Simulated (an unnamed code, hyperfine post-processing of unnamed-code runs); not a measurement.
# Reading the 7Li spectrum of LiNiPO4

Calculated values: DFT, PBEsol+U, plane-wave PAW, default files (PAW set soft_2), collinear spin, scalar-relativistic (unnamed code), contact and point-dipole shifts scaled to 320 K with Θ = 0 K (a pure Curie law); spin-only moments, above the ordering temperature.

```cif
data_structure
_symmetry_space_group_name_H-M 'P 1'
_symmetry_Int_Tables_number 1
_cell_length_a 4.8672
_cell_length_b 4.8672
_cell_length_c 6.1241
_cell_angle_alpha 90.000
_cell_angle_beta 90.000
_cell_angle_gamma 113.209
_cell_volume 133.34
loop_
_atom_site_label
_atom_site_type_symbol
_atom_site_fract_x
_atom_site_fract_y
_atom_site_fract_z
_atom_site_occupancy
Ni1 Ni 0.00000 0.00000 0.50000 1
Ni2 Ni 0.00000 0.00000 0.00000 1
P3 P 0.35058 0.64942 0.75000 1
P4 P 0.64942 0.35058 0.25000 1
O5 O 0.29768 0.23747 0.25000 1
O6 O 0.70232 0.76253 0.75000 1
O7 O 0.23747 0.29768 0.75000 1
O8 O 0.76253 0.70232 0.25000 1
O9 O 0.75433 0.24567 0.45656 1
O10 O 0.24567 0.75433 0.95656 1
O11 O 0.24567 0.75433 0.54344 1
O12 O 0.75433 0.24567 0.04344 1
Li13 Li 0.67149 0.32851 0.75000 1
Li14 Li 0.32851 0.67149 0.25000 1
```

7Li MAS at 7.05 T (116.7 MHz), 20 kHz, 320 K; contact and dipolar shift alone, no orbital or quadrupolar part; lines under 1.5 % of the strongest are left out. NMR lines, with heights relative to the strongest:

| position (ppm) | intensity |
| --- | --- |
| -393.5 | 2.5 |
| -222.1 | 10 |
| -50.7 | 100 |
| 120.8 | 13 |

**Question.** Which lines are isotropic ones rather than spinning sidebands, and which Li atoms give them?

Sidebands are spaced by 171 ppm (the spinning rate over the resonance of 116.7 MHz). An isotropic line need not be the tallest: it is the area-weighted centre of its own family of sidebands, and the one that stays put when the rate is changed. Isotropic shifts: -51 ppm for atom 13 and the 1 atom equivalent to it (6 Ni through links of 103 to 109° (6)), reduced anisotropy -207 ppm.

Run time: 25 s on 4 threads of Arm Neoverse V2, shared host (unnamed code, SCF and fields at the nuclei, PBEsol+U, spin-polarised, LiNiPO4, 14 atoms, k-mesh 6×6×4, cutoff 420 eV).

[Logs are printed without paths, hosts, clocks, repeated set-up lines and the standing remarks that a program may print on its own settings, such as how far it seeks lower states.]

[Hosts, paths, dates, database ids (printed as entryN), source tags and the programs' standing remarks are cut or masked in the printed files.]
